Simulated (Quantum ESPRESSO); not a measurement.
# Strain and the band edges of MgS, part 2 of 3

Aim: how do the band edges of MgS move and split under small strains? The cell was relaxed beforehand at this level; its volume lies 3.6 % under that of the starting entry.

Quantum ESPRESSO 7.5; DFT LDA, scalar-relativistic, plane waves, GBRV ultrasoft pseudopotentials.

So far. Step 2 (Ground state): At this level the gap is 3.35 eV on the k-mesh of the self-consistent run, which can miss the band edges. Step 3 (Curvature at the band edges): The refined gap is 3.349 eV, within a few meV of the value on the ground-state mesh.

### 9. Strained cell: along x, +1 %

bands.in reads:

```
 &control
  verbosity = 'high'
    calculation='bands',
    prefix='x',
    outdir='./tmp',
    pseudo_dir='./pseudo',
 /
 &system
  nbnd = 23
    ibrav=0,
    nat=4,
    ntyp=2,
    ecutwfc=45.0,
    ecutrho=270.0,
    occupations='fixed',
 /
 &electrons
  diago_full_acc = .true.
  diago_thr_init = 1.0d-9
    conv_thr=1.0d-10,
    mixing_beta=0.7,
    electron_maxstep=100,
 /
 ATOMIC_SPECIES
 Mg     24.3050  Mg.upf
 S      32.0600  S.upf
CELL_PARAMETERS angstrom
     4.023905215    0.000000000    0.000000000
    -2.011952608    3.450301127    0.000000000
     0.000000000    0.000000000    6.356290860
ATOMIC_POSITIONS crystal
 Mg     0.667282668   0.334565336   0.495992060
 Mg     0.332717332   0.665434664   0.995992060
 S      0.332466576   0.664933154   0.379006940
 S      0.667533424   0.335066846   0.879006940
K_POINTS crystal
 2
   0.000000000  0.000000000  0.000000000 1
   0.000000000  0.000000000  0.000000000 1
```

The run is started by

```bash
$ OMP_NUM_THREADS=1 mpirun -n 4 pw.x -nk 4 -in bands.in > bands.out
```

Log:

```text
[banner, memory and clock lines left out]
Program PWSCF v.7.5

     Atomic positions and unit cell read from directory:
     ./tmp/x.save/

     Message from routine setup:
     using ibrav=0 with symmetry is DISCOURAGED, use correct ibrav instead

     Message from routine divide_et_impera:
     suboptimal parallelization: some nodes have no k-points

     G-vector sticks info

     bravais-lattice index     =            0
     lattice parameter (alat)  =       7.6041  a.u.
     unit-cell volume          =     595.5320 (a.u.)^3
     number of atoms/cell      =            4
[...]
ethr =  1.00E-09,  avg # of iterations = 56.0

     End of band structure calculation

          k = 0.0000 0.0000 0.0000 (  2993 PWs)   bands (ev):

   -69.9683 -69.9682 -37.4113 -37.4080 -37.4067 -37.4061 -37.4054 -37.4048
    -8.3279  -7.5225  -0.2341   2.5221   2.5793   2.9750   3.0177   3.1670
     6.4460   7.6513  10.4126  10.5210  11.2865  11.4924  11.5666

          k = 0.0000 0.0000 0.0000 (  2993 PWs)   bands (ev):

   -69.9683 -69.9682 -37.4113 -37.4080 -37.4067 -37.4061 -37.4054 -37.4048
    -8.3279  -7.5225  -0.2341   2.5221   2.5793   2.9750   3.0177   3.1670
     6.4460   7.6513  10.4126  10.5210  11.2865  11.4924  11.5666

     XML data file, pseudopotentials, collected wavefunctions
```

Elapsed: 2.3 s, on 4 MPI ranks of Arm Neoverse V1, shared host; peak memory 0.21 GiB; 8.9 s of CPU time.

From the highest filled level of the list; bands 1 to 16 are filled. Levels at the listed points:

| k1 | k2 | k3 | band 14 (eV) | band 15 (eV) | band 16 (eV) | band 17 (eV) | band 18 (eV) | band 19 (eV) |
| --- | --- | --- | --- | --- | --- | --- | --- | --- |
| 0 | 0 | 0 | -0.192 | -0.1494 | 0 | 3.279 | 4.484 | 7.246 |
| 0 | 0 | 0 | -0.192 | -0.1494 | 0 | 3.279 | 4.484 | 7.246 |

### 10. Ground state of the strained cell: along x, -1 %

The opposite sign, so that central differences cancel the even orders.

The cell differs from the one that the last finished run ended in (a 4.024 → 3.944 Å, b 3.994 → 3.974 Å, γ 120.2 → 119.8°).

relax.in reads:

```
 &control
    calculation='relax',
    prefix='x',
    outdir='./tmp',
    pseudo_dir='./pseudo',
    tprnfor=.true.,
    tstress=.true.,
    forc_conv_thr=1.5d-04,
    etot_conv_thr=1.0d-06,
    nstep=40,
 /
 &system
    ibrav=0,
    nat=4,
    ntyp=2,
    ecutwfc=45.0,
    ecutrho=270.0,
    occupations='fixed',
    nbnd=18,
 /
 &electrons
    conv_thr=1.0d-10,
    mixing_beta=0.7,
    electron_maxstep=100,
 /
 &ions
 /
ATOMIC_SPECIES
 Mg     24.3050  Mg.upf
 S      32.0600  S.upf
CELL_PARAMETERS angstrom
     3.944223924    0.000000000    0.000000000
    -1.972111962    3.450301127    0.000000000
     0.000000000    0.000000000    6.356290860
ATOMIC_POSITIONS crystal
 Mg     0.666666667   0.333333333   0.496539184
 Mg     0.333333333   0.666666667   0.996539184
 S      0.333333333   0.666666667   0.378459815
 S      0.666666667   0.333333333   0.878459816
K_POINTS automatic
 6 6 4 0 0 0
```

The run is started by

```bash
$ OMP_NUM_THREADS=1 mpirun -n 4 pw.x -nk 4 -in relax.in > relax.out
```

Log:

```text
[banner, memory and clock lines left out]
Program PWSCF v.7.5

     Message from routine setup:
     using ibrav=0 with symmetry is DISCOURAGED, use correct ibrav instead

     G-vector sticks info

     bravais-lattice index     =            0
     lattice parameter (alat)  =       7.4535  a.u.
     unit-cell volume          =     583.7393 (a.u.)^3
     number of atoms/cell      =            4
     number of atomic types    =            2
     number of electrons       =        32.00
[...]
bfgs converged in   8 scf cycles and   7 bfgs steps
     (criteria: energy <  1.0E-06 Ry, force <  1.5E-04 Ry/Bohr)

     End of BFGS Geometry Optimization

     Final energy             =    -298.7286582018 Ry

     File ./tmp/x.bfgs deleted, as requested
Begin final coordinates

ATOMIC_POSITIONS (crystal)
[...]
S                0.3342204281        0.6684408572        0.3778894704
S                0.6657795719        0.3315591428        0.8778894714
End final coordinates

     XML data file, charge density, pseudopotentials, collected wavefunctions
[key lines of the parts left out:]
!    total energy              =    -298.72865820 Ry
convergence has been achieved in   5 iterations
```

Run time: 74 s. Hardware: 4 MPI ranks; peak memory 0.21 GiB; 4.9 min of CPU time.

The steps of the relaxation:

| step | energy less that of the first step (eV) | largest force (eV/Å) |
| --- | --- | --- |
| 1 | 0.0000 | 0.0807 |
| 2 | -0.0004 | 0.0610 |
| 3 | -0.0007 | 0.0395 |
| 4 | -0.0010 | 0.0078 |
| 5 | -0.0010 | 0.0044 |
| 6 | -0.0010 | 0.0044 |
| 7 | -0.0010 | 0.0042 |
| 8 | -0.0010 | 0.0038 |

Final coordinates:

```xyz
4
Lattice="3.9442 0.0000 0.0000 -1.9721 3.4503 0.0000 0.0000 0.0000 6.3563" Properties=species:S:1:pos:R:3 pbc="T T T"
Mg    1.9721    1.1458    3.1598
Mg    0.0000    2.3045    6.3379
S     0.0000    2.3063    2.4020
S     1.9721    1.1440    5.5801
```

The relaxation ends 0.2 meV an atom lower, with a largest force of 0.0038 eV/Å.

### 11. Strained cell: along x, -1 %

bands.in, as its differences from that of step 9:

```diff
@@ -27,10 +27,10 @@
 CELL_PARAMETERS angstrom
-     4.023905215    0.000000000    0.000000000
-    -2.011952608    3.450301127    0.000000000
+     3.944223924    0.000000000    0.000000000
+    -1.972111962    3.450301127    0.000000000
      0.000000000    0.000000000    6.356290860
 ATOMIC_POSITIONS crystal
- Mg     0.667282668   0.334565336   0.495992060
- Mg     0.332717332   0.665434664   0.995992060
- S      0.332466576   0.664933154   0.379006940
- S      0.667533424   0.335066846   0.879006940
+ Mg     0.666042275   0.332084549   0.497109529
+ Mg     0.333957725   0.667915451   0.997109529
+ S      0.334220428   0.668440857   0.377889470
+ S      0.665779572   0.331559143   0.877889471
 K_POINTS crystal
```

The run is started by

```bash
$ OMP_NUM_THREADS=1 mpirun -n 4 pw.x -nk 4 -in bands.in > bands.out
```

Log:

```text
[banner, memory and clock lines left out]
Program PWSCF v.7.5

     Atomic positions and unit cell read from directory:
     ./tmp/x.save/

     Message from routine setup:
     using ibrav=0 with symmetry is DISCOURAGED, use correct ibrav instead

     Message from routine divide_et_impera:
     suboptimal parallelization: some nodes have no k-points

     G-vector sticks info

     bravais-lattice index     =            0
     lattice parameter (alat)  =       7.4535  a.u.
     unit-cell volume          =     583.7393 (a.u.)^3
     number of atoms/cell      =            4
[...]
ethr =  1.00E-09,  avg # of iterations = 52.0

     End of band structure calculation

          k = 0.0000 0.0000 0.0000 (  2919 PWs)   bands (ev):

   -69.7390 -69.7389 -37.1831 -37.1796 -37.1793 -37.1787 -37.1778 -37.1773
    -8.2280  -7.4063  -0.1537   2.7153   2.7767   3.1594   3.2056   3.2986
     6.7170   7.9417  10.6666  10.7771  11.4049  11.7412  11.8163

          k = 0.0000 0.0000 0.0000 (  2919 PWs)   bands (ev):

   -69.7390 -69.7389 -37.1831 -37.1796 -37.1793 -37.1787 -37.1778 -37.1773
    -8.2280  -7.4063  -0.1537   2.7153   2.7767   3.1594   3.2056   3.2986
     6.7170   7.9417  10.6666  10.7771  11.4049  11.7412  11.8163

     XML data file, pseudopotentials, collected wavefunctions
```

Run time: 2.1 s. Hardware: 4 MPI ranks; peak memory 0.21 GiB; 8.1 s of CPU time.

From the highest filled level of the list; bands 1 to 16 are filled. Levels at the listed points:

```csv
k1,k2,k3,band 14 (eV),band 15 (eV),band 16 (eV),band 17 (eV),band 18 (eV),band 19 (eV)
0,0,0,-0.1392,-0.093,0,3.418,4.643,7.368
0,0,0,-0.1392,-0.093,0,3.418,4.643,7.368
```

### 12. Ground state of the strained cell: along z, +1 %

A stretch along z gives the potentials and stresses for that axis.

The cell differs from the one that the last finished run ended in (a 3.944 → 3.984 Å, b 3.974 → 3.984 Å, c 6.356 → 6.420 Å, γ 119.8 → 120.0°).

relax.in, as its differences from that of step 10:

```diff
@@ -31,5 +31,5 @@
 CELL_PARAMETERS angstrom
-     3.944223924    0.000000000    0.000000000
-    -1.972111962    3.450301127    0.000000000
-     0.000000000    0.000000000    6.356290860
+     3.984064570    0.000000000    0.000000000
+    -1.992032285    3.450301127    0.000000000
+     0.000000000    0.000000000    6.419853769
 ATOMIC_POSITIONS crystal
```

The run is started by

```bash
$ OMP_NUM_THREADS=1 mpirun -n 4 pw.x -nk 4 -in relax.in > relax.out
```

Log:

```text
[banner, memory and clock lines left out]
Program PWSCF v.7.5

     Message from routine setup:
     using ibrav=0 with symmetry is DISCOURAGED, use correct ibrav instead

     G-vector sticks info

     bravais-lattice index     =            0
     lattice parameter (alat)  =       7.5288  a.u.
     unit-cell volume          =     595.5320 (a.u.)^3
     number of atoms/cell      =            4
     number of atomic types    =            2
     number of electrons       =        32.00
[...]
bfgs converged in   6 scf cycles and   5 bfgs steps
     (criteria: energy <  1.0E-06 Ry, force <  1.5E-04 Ry/Bohr)

     End of BFGS Geometry Optimization

     Final energy             =    -298.7287256227 Ry

     File ./tmp/x.bfgs deleted, as requested
Begin final coordinates

ATOMIC_POSITIONS (crystal)
[...]
S                0.3333333330        0.6666666670        0.3772857304
S                0.6666666670        0.3333333330        0.8772857314
End final coordinates

     XML data file, charge density, pseudopotentials, collected wavefunctions
[key lines of the parts left out:]
!    total energy              =    -298.72872562 Ry
convergence has been achieved in   3 iterations
```

Run time: 42 s. Hardware: 4 MPI ranks; peak memory 0.21 GiB.

The relaxation ends 0.3 meV an atom lower, with a largest force of 4.0e-4 eV/Å.

### 13. Strained cell: along z, +1 %

bands.in reads:

```
 &control
  verbosity = 'high'
    calculation='bands',
    prefix='x',
    outdir='./tmp',
    pseudo_dir='./pseudo',
 /
 &system
  nbnd = 23
    ibrav=0,
    nat=4,
    ntyp=2,
    ecutwfc=45.0,
    ecutrho=270.0,
    occupations='fixed',
 /
 &electrons
  diago_full_acc = .true.
  diago_thr_init = 1.0d-9
    conv_thr=1.0d-10,
    mixing_beta=0.7,
    electron_maxstep=100,
 /
 ATOMIC_SPECIES
 Mg     24.3050  Mg.upf
 S      32.0600  S.upf
CELL_PARAMETERS angstrom
     3.984064570    0.000000000    0.000000000
    -1.992032285    3.450301127    0.000000000
     0.000000000    0.000000000    6.419853769
ATOMIC_POSITIONS crystal
 Mg     0.666666667   0.333333333   0.497713269
 Mg     0.333333333   0.666666667   0.997713269
 S      0.333333333   0.666666667   0.377285730
 S      0.666666667   0.333333333   0.877285731
K_POINTS crystal
 2
   0.000000000  0.000000000  0.000000000 1
   0.000000000  0.000000000  0.000000000 1
```

The run is started by

```bash
$ OMP_NUM_THREADS=1 mpirun -n 4 pw.x -nk 4 -in bands.in > bands.out
```

Log:

```text
[banner, memory and clock lines left out]
Program PWSCF v.7.5

     Atomic positions and unit cell read from directory:
     ./tmp/x.save/

     Message from routine setup:
     using ibrav=0 with symmetry is DISCOURAGED, use correct ibrav instead

     Message from routine divide_et_impera:
     suboptimal parallelization: some nodes have no k-points

     G-vector sticks info

     bravais-lattice index     =            0
     lattice parameter (alat)  =       7.5288  a.u.
     unit-cell volume          =     595.5320 (a.u.)^3
     number of atoms/cell      =            4
[...]
ethr =  1.00E-09,  avg # of iterations = 53.0

     End of band structure calculation

          k = 0.0000 0.0000 0.0000 (  3001 PWs)   bands (ev):

   -69.9639 -69.9638 -37.4060 -37.4028 -37.4022 -37.4022 -37.4016 -37.4016
    -8.3279  -7.5492  -0.2625   2.6016   2.6016   3.0209   3.0209   3.1041
     6.4413   7.7315  10.5342  10.5342  11.1385  11.5670  11.5670

          k = 0.0000 0.0000 0.0000 (  3001 PWs)   bands (ev):

   -69.9639 -69.9638 -37.4060 -37.4028 -37.4022 -37.4022 -37.4016 -37.4016
    -8.3279  -7.5492  -0.2625   2.6016   2.6016   3.0209   3.0209   3.1041
     6.4413   7.7315  10.5342  10.5342  11.1385  11.5670  11.5670

     XML data file, pseudopotentials, collected wavefunctions
```

The job ended after 2.2 s (4 MPI ranks; peak memory 0.21 GiB; 8.6 s of CPU time).

From the highest filled level of the list; bands 1 to 16 are filled. Levels at the listed points:

```
k1  k2  k3  band 14 (eV)  band 15 (eV)  band 16 (eV)  band 17 (eV)  band 18 (eV)  band 19 (eV)
 0   0   0       -0.0831       -0.0831             0         3.337         4.627          7.43
 0   0   0       -0.0831       -0.0831             0         3.337         4.627          7.43
```

### 14. Ground state of the strained cell: along z, -1 %

The opposite sign, so that central differences cancel the even orders.

The cell differs from the one that the last finished run ended in (c 6.420 → 6.293 Å).

relax.in, as its differences from that of step 12:

```diff
@@ -33,3 +33,3 @@
     -1.992032285    3.450301127    0.000000000
-     0.000000000    0.000000000    6.419853769
+     0.000000000    0.000000000    6.292727951
 ATOMIC_POSITIONS crystal
```

The run is started by

```bash
$ OMP_NUM_THREADS=1 mpirun -n 4 pw.x -nk 4 -in relax.in > relax.out
```

Log:

```text
[banner, memory and clock lines left out]
Program PWSCF v.7.5

     Message from routine setup:
     using ibrav=0 with symmetry is DISCOURAGED, use correct ibrav instead

     G-vector sticks info

     bravais-lattice index     =            0
     lattice parameter (alat)  =       7.5288  a.u.
     unit-cell volume          =     583.7393 (a.u.)^3
     number of atoms/cell      =            4
     number of atomic types    =            2
     number of electrons       =        32.00
[...]
bfgs converged in   6 scf cycles and   5 bfgs steps
     (criteria: energy <  1.0E-06 Ry, force <  1.5E-04 Ry/Bohr)

     End of BFGS Geometry Optimization

     Final energy             =    -298.7286750666 Ry

     File ./tmp/x.bfgs deleted, as requested
Begin final coordinates

ATOMIC_POSITIONS (crystal)
[...]
S                0.3333333330        0.6666666670        0.3797183106
S                0.6666666670        0.3333333330        0.8797183116
End final coordinates

     XML data file, charge density, pseudopotentials, collected wavefunctions
[key lines of the parts left out:]
!    total energy              =    -298.72867507 Ry
convergence has been achieved in   2 iterations
```

It took 44 s on 4 MPI ranks; peak memory 0.21 GiB; 2.9 min of CPU time.

The relaxation ends 0.4 meV an atom lower, with a largest force of 1.9e-4 eV/Å.

(Part 2 of 3 ends here.)

[Launcher and loader lines and one remark on files are left out of these logs.]

[Logs are printed without paths, hosts, clocks, repeated set-up lines and the standing remarks that a program may print on its own settings, such as how far it seeks lower states.]

[Hosts, paths, dates, database ids (printed as entryN), source tags and the programs' standing remarks are cut or masked in the printed files.]
